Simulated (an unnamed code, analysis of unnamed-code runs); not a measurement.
# N adatom (on top) on monolayer PtS2, part 2 of 3

Question: how strongly does the N adatom (on top) bind to monolayer PtS2, in which spin state, and does it put states into the gap? Model: a cell of 48 host atoms with 1 N put in, with vacuum above and below.

unnamed code; plane-wave PAW DFT, LDA; supercells relaxed in a periodic cell with vacuum, the primitive cell and the final single points with the Coulomb interaction cut along the normal.

So far. Step 4 (Band edges against the vacuum level): The band edges were searched for over the zone, on the density of this mesh. The valence top lies 6.49 eV and the conduction bottom 4.74 eV below the vacuum level: a gap of 1.74 eV.

## 5. Relaxing the neutral defect

Level of this step: plane-wave PAW DFT, LDA, fully periodic cell with vacuum; relaxation of a defect in a monolayer at fixed charge, a uniform background where charged (unnamed code).

Atoms start from random displacements, so no symmetry is imposed. The relaxation runs in a plain periodic cell, 21 Å high against 37 Å with the cut-off, with 19 Å between the perfect sheet and its image; that is cheaper, but a defect with a dipole feels the field of its images there. The electron count is odd, and the moment is held at 1 μB.

File q0_M1.relax_smeared/input.yaml:

```yaml
crystal:
  lattice:
    - [14.05350029, 0.0, 0.0]
    - [-7.02675014, 12.17068826, 0.0]
    - [0.0, 0.0, 21.0]
  atoms:
    - { symbol: Pt, position: [0.08333333, 0.16666667, 0.5] }
    - { symbol: S, position: [0.25, 0.0, 0.55772346] }
    - { symbol: S, position: [0.16666667, 0.08333333, 0.44227654] }
    - { symbol: Pt, position: [0.08333333, 0.41666667, 0.5] }
    - { symbol: S, position: [0.25, 0.25, 0.55772346] }
    - { symbol: S, position: [0.16666667, 0.33333333, 0.44227654] }
    - { symbol: Pt, position: [0.08333333, 0.66666667, 0.5] }
    - { symbol: S, position: [0.25, 0.5, 0.55772346] }
    - { symbol: S, position: [0.16666667, 0.58333333, 0.44227654] }
    - { symbol: Pt, position: [0.08333333, 0.91666667, 0.5] }
    - { symbol: S, position: [0.25, 0.75, 0.55772346] }
    - { symbol: S, position: [0.16666667, 0.83333333, 0.44227654] }
    - { symbol: Pt, position: [0.33333333, 0.16666667, 0.5] }
    - { symbol: S, position: [0.5, 0.0, 0.55772346] }
    - { symbol: S, position: [0.41666667, 0.08333333, 0.44227654] }
    - { symbol: Pt, position: [0.33333333, 0.41666667, 0.5] }
    - { symbol: S, position: [0.5, 0.25, 0.55772346] }
    - { symbol: S, position: [0.41666667, 0.33333333, 0.44227654] }
    - { symbol: Pt, position: [0.33333333, 0.66666667, 0.5] }
    - { symbol: S, position: [0.5, 0.5, 0.55772346] }
    - { symbol: S, position: [0.41666667, 0.58333333, 0.44227654] }
    - { symbol: Pt, position: [0.33333333, 0.91666667, 0.5] }
    - { symbol: S, position: [0.5, 0.75, 0.55772346] }
    - { symbol: S, position: [0.41666667, 0.83333333, 0.44227654] }
    - { symbol: Pt, position: [0.58333333, 0.16666667, 0.5] }
    - { symbol: S, position: [0.75, 0.0, 0.55772346] }
    - { symbol: S, position: [0.66666667, 0.08333333, 0.44227654] }
    - { symbol: Pt, position: [0.58333333, 0.41666667, 0.5] }
    - { symbol: S, position: [0.75, 0.25, 0.55772346] }
    - { symbol: S, position: [0.66666667, 0.33333333, 0.44227654] }
    - { symbol: Pt, position: [0.58333333, 0.66666667, 0.5] }
    - { symbol: S, position: [0.75, 0.5, 0.55772346] }
    - { symbol: S, position: [0.66666667, 0.58333333, 0.44227654] }
    - { symbol: Pt, position: [0.58333333, 0.91666667, 0.5] }
    - { symbol: S, position: [0.75, 0.75, 0.55772346] }
    - { symbol: S, position: [0.66666667, 0.83333333, 0.44227654] }
    - { symbol: Pt, position: [0.83333333, 0.16666667, 0.5] }
    - { symbol: S, position: [1.0, 0.0, 0.55772346] }
    - { symbol: S, position: [0.91666667, 0.08333333, 0.44227654] }
    - { symbol: Pt, position: [0.83333333, 0.41666667, 0.5] }
    - { symbol: S, position: [1.0, 0.25, 0.55772346] }
    - { symbol: S, position: [0.91666667, 0.33333333, 0.44227654] }
    - { symbol: Pt, position: [0.83333333, 0.66666667, 0.5] }
    - { symbol: S, position: [1.0, 0.5, 0.55772346] }
    - { symbol: S, position: [0.91666667, 0.58333333, 0.44227654] }
    - { symbol: Pt, position: [0.83333333, 0.91666667, 0.5] }
    - { symbol: S, position: [1.0, 0.75, 0.55772346] }
    - { symbol: S, position: [0.91666667, 0.83333333, 0.44227654] }
    - { symbol: "N", position: [0.5, 0.5, 0.63065757] }
basis:
  ecutwfc: 420
  xc_grid: 2
hamiltonian:
  xc: lda
kpoints:
  mp_grid: { grid: [1, 1, 1] }
magnetization:
  spin_polarized: true
  initial_magnetization: 1
  spin_locking: { lock_magnetization: hard }
scf:
  occupations: { method: fermi_dirac, width: 0.01 }
  max_iter: 100
output:
  forces: true
relax:
  f_tol: 0.03
  max_steps: 80
  random_displacement: { amplitude: 0.03, seed: 5670 }
```

Started as:

```console
$ dft run input.yaml --threads 4 --pin off --max-ram 10362MiB --backend cpu --events-out ev --progress --plain --runs-dir out
```

Numbers of over 12 decimals in the logs are rounded to 6 here.

Log:

```text
[...]
Crystal: 49 atoms, lattice volume = 3591.856 Å³
Basis set: ecut = 420 eV, 70253 PW (Γ), exchange–correlation on 192×192×288 points (8 copies of the dense FFT grid, shifted against one another)
Bands: 292, of which v1, the nominal top of the filled ones, is band 243 counted from 1 (242 counted from 0)
Symmetry: 1 space group operations
k-points: 1
[...]
Starting moments: Σ|m| = 1 μB on 49 of 49 sites
[...]
SCF iter   1: F=—  HF=-224119.235393 eV  |F-HF|=—  |Δ(HF+E_count)|=         —  Δρ=1.87e-2 (↑1.87e-2 ↓1.84e-2)  dr2=4.33e1  dr2_m=8.50e-2  M=1.000 μB ∫|m|=1.021 μB  β_m=0.30  ethr=3.10e-3  ⟨swp⟩=8.0  Hψ=2768  notcnv=0  defer=24
[...]
spin=Collinear: Resta preconditioning applied to the charge; magnetization (m = ρ↑ − ρ↓) channel mixes plain (no charge-response kernel on spin).
SCF iter   2: F=—  HF=-224126.792757 eV  |F-HF|=—  |Δ(HF+E_count)|=    7.56e0  Δρ=1.09e-2 (↑1.09e-2 ↓1.07e-2)  dr2=8.65e0  dr2_m=4.58e-2  M=1.000 μB ∫|m|=1.024 μB  β_m=0.41  ethr=3.10e-3  ⟨swp⟩=3.0  Hψ=1046  notcnv=0  defer=74
[...]
SCF iter  23: F=-224132.237754 eV  HF=-224132.237753 eV  |F-HF|=4.61e-7  |Δ(HF+E_count)|=   6.10e-7  Δρ=9.19e-7 (↑8.81e-7 ↓9.19e-7)  dr2=2.00e-7  dr2_m=1.76e-9  M=1.000 μB ∫|m|=1.127 μB  ethr=1.00e-10  ⟨swp⟩=1.0  Hψ=1462  notcnv=0
SCF 1 converged in 23 iterations: F = -224132.237754 eV  dr2 = 2.00e-7
[...]
relax step   1: F+E_penalty+E_count = -224132.23775358 eV  Δ(F+E_penalty+E_count) = +0.000e0 eV  max|allowed force component| = 8.313e-1 eV/Å  Δτ_max = 0.0000 Å  (23 SCF iters, dr2 threshold 2.25e-5 eV, accepted)
[...]
relax step   2: F+E_penalty+E_count = -224132.43559178 eV  Δ(F+E_penalty+E_count) = -1.978e-1 eV  max|allowed force component| = 9.411e-1 eV/Å  Δτ_max = 0.1159 Å  (8 SCF iters, dr2 threshold 4.32e-5 eV, accepted)
relax step   3: F+E_penalty+E_count = -224132.53653124 eV  Δ(F+E_penalty+E_count) = -1.009e-1 eV  max|allowed force component| = 1.448e0 eV/Å  Δτ_max = 0.1720 Å  (7 SCF iters, dr2 threshold 5.53e-5 eV, accepted)
relax step   4: F+E_penalty+E_count = -224132.56762803 eV  Δ(F+E_penalty+E_count) = -3.110e-2 eV  max|allowed force component| = 3.392e-1 eV/Å  Δτ_max = 0.2000 Å  (7 SCF iters, dr2 threshold 1.00e-4 eV, accepted)
relax step   5: F+E_penalty+E_count = -224132.57655671 eV  Δ(F+E_penalty+E_count) = -8.929e-3 eV  max|allowed force component| = 2.058e-1 eV/Å  Δτ_max = 0.1214 Å  (7 SCF iters, dr2 threshold 7.19e-6 eV, accepted)
relax step   6: F+E_penalty+E_count = -224132.57940585 eV  Δ(F+E_penalty+E_count) = -2.849e-3 eV  max|allowed force component| = 1.832e-1 eV/Å  Δτ_max = 0.0736 Å  (8 SCF iters, dr2 threshold 2.65e-6 eV, accepted)
relax step   7: F+E_penalty+E_count = -224132.58013056 eV  Δ(F+E_penalty+E_count) = -7.247e-4 eV  max|allowed force component| = 4.806e-2 eV/Å  Δτ_max = 0.0081 Å  (5 SCF iters, dr2 threshold 1.24e-5 eV, accepted)
[...]
relax step   8: F+E_penalty+E_count = -224132.58031120 eV  Δ(F+E_penalty+E_count) = -1.806e-4 eV  max|allowed force component| = 5.523e-3 eV/Å  Δτ_max = 0.0046 Å  (7 SCF iters, accepted)
SCF converged after 7 iterations
Stability checked in part: among states of this total moment the steps that led to this state did not find it unstable. No probe was made; neither looks for a lower state of another moment (fixed_total_moment; see scf.lower_state_search)
Magnetization: 1.0000 μB (243.0000 up, 242.0000 down)
Absolute magnetization: 1.1547 μB (∫|ρ↑−ρ↓|, with the PAW one-centre terms)
[...]
Per-site moments (μB) at R_I (Å): [(0.00436642, 0.972542), (-0.000107891, 0.974603), (0.00055187, 0.975280), [... 46 left out ...]
Free energy (F): -224132.580311 eV
[...]
Internal energy: -224132.580263 eV  (E = F + TS)
E sigma→0 (E₀):  -224132.580287 eV
Entropy (-TS):   -0.000048 eV (-0.001 meV/atom)
Fermi energy:    -2.019424 (↑ -1.593466, ↓ -2.019424) eV
[...]
--- Forces (eV/Å), atoms counted from 1 ---
  atom   1  Pt     0.00101871     0.00116293    -0.00100968
  atom   2  S      0.00090952    -0.00101181    -0.00031274
  [... 2 atoms left out ...]
  atom   5  S      0.00046015     0.00098094     0.00011679
  [... 2 atoms left out ...]
  atom   8  S     -0.00034842     0.00012594    -0.00008552
  [... 7 atoms left out ...]
  atom  16  Pt    -0.00020902    -0.00249980    -0.00119470
  atom  17  S      0.00089757     0.00093049    -0.00167214
  [... 2 atoms left out ...]
  atom  20  S      0.00196448    -0.00127528     0.00552359
  [... 2 atoms left out ...]
  atom  23  S     -0.00001371     0.00029663     0.00088792
  [... 4 atoms left out ...]
  atom  28  Pt    -0.00291615    -0.00098629    -0.00062434
  [... 2 atoms left out ...]
  atom  31  Pt     0.00000684    -0.00013220    -0.00121590
  atom  32  S      0.00077498     0.00030589    -0.00184855
  [... 16 atoms left out ...]
  atom  49  N     -0.00097767     0.00187265    -0.00215323
  max |Σ_I F_I| component: 3.90e-5 eV/Å
--- Relaxed structure (8 steps of the walk, 8 accepted, 0 SCFs on fresh bases) ---
  F+E_penalty+E_count = -224132.58031120 eV   max|allowed force component| = 5.523e-3 eV/Å
  atoms:
    - { symbol: Pt, position: [0.083328, 0.166775, 0.499961] }
    - { symbol: S, position: [0.250641, 0.000442, 0.558062] }
    [... 2 atoms left out ...]
    - { symbol: S, position: [0.250485, 0.250539, 0.558061] }
    [... 2 atoms left out ...]
    - { symbol: S, position: [0.250272, 0.499824, 0.558071] }
    [... 7 atoms left out ...]
    - { symbol: Pt, position: [0.333706, 0.416433, 0.500166] }
    - { symbol: S, position: [0.500654, 0.250530, 0.558221] }
    [... 2 atoms left out ...]
    - { symbol: S, position: [0.498681, 0.502355, 0.557377] }
    [... 2 atoms left out ...]
    - { symbol: S, position: [0.501277, 0.750860, 0.558047] }
    [... 4 atoms left out ...]
    - { symbol: Pt, position: [0.584324, 0.416799, 0.500107] }
    [... 2 atoms left out ...]
    - { symbol: Pt, position: [0.584677, 0.667391, 0.500192] }
    - { symbol: S, position: [0.750536, 0.500404, 0.558268] }
    [... 16 atoms left out ...]
    - { symbol: N, position: [0.506213, 0.494676, 0.627998] }
```

The job ended after 9.5 min (4 threads of Arm Neoverse V1, shared host; peak memory 5.2 GiB; 37 min of CPU time).

In the next tables energies count from the displaced start, and moves from the positions in the input.

Step by step:

| step | energy less that of the first step (eV) | largest force component (eV/Å) |
| --- | --- | --- |
| 1 | 0.0000 | 0.8313 |
| 2 | -0.1978 | 0.9411 |
| 3 | -0.2988 | 1.4478 |
| 4 | -0.3299 | 0.3392 |
| 5 | -0.3388 | 0.2058 |
| 6 | -0.3417 | 0.1832 |
| 7 | -0.3424 | 0.0481 |
| 8 | -0.3426 | 0.0055 |

The atoms that moved most (Å, from the sites as typed, ahead of the random displacement, the mean shift of all atoms taken out):

| atom | dx | dy | dz | length |
| --- | --- | --- | --- | --- |
| N49 | 0.117 | -0.069 | -0.056 | 0.147 |
| S6 | -0.047 | -0.022 | -0.021 | 0.056 |
| S36 | -0.004 | 0.050 | -0.022 | 0.055 |
| S20 | -0.043 | 0.024 | -0.007 | 0.049 |
| S30 | 0.017 | -0.010 | -0.007 | 0.021 |
| S32 | -0.003 | 0.000 | 0.012 | 0.012 |
| S17 | -0.002 | 0.002 | 0.011 | 0.011 |
| S44 | -0.010 | -0.001 | 0.004 | 0.011 |

With the common shift of the atoms taken out, the largest displacement is 0.15 Å, and the sheet with its defect is 1.50 Å thicker than the perfect one.

The adatom ends 1.46 Å above the sheet's highest atom, with S20 at 1.49 Å, Pt28 at 3.29 Å, Pt16 at 3.41 Å and Pt31 at 3.41 Å nearest.

(Continued in part 3 of 3.)

[Logs are printed without paths, hosts, clocks, repeated set-up lines and the standing remarks that a program may print on its own settings, such as how far it seeks lower states.]

[Hosts, paths, dates, database ids (printed as entryN), source tags and the programs' standing remarks are cut or masked in the printed files.]

[Maps of the electrostatic potential energy from the unnamed code leave out the sawtooth potential of an applied field or a dipole correction, so their vacuum need not be flat.]
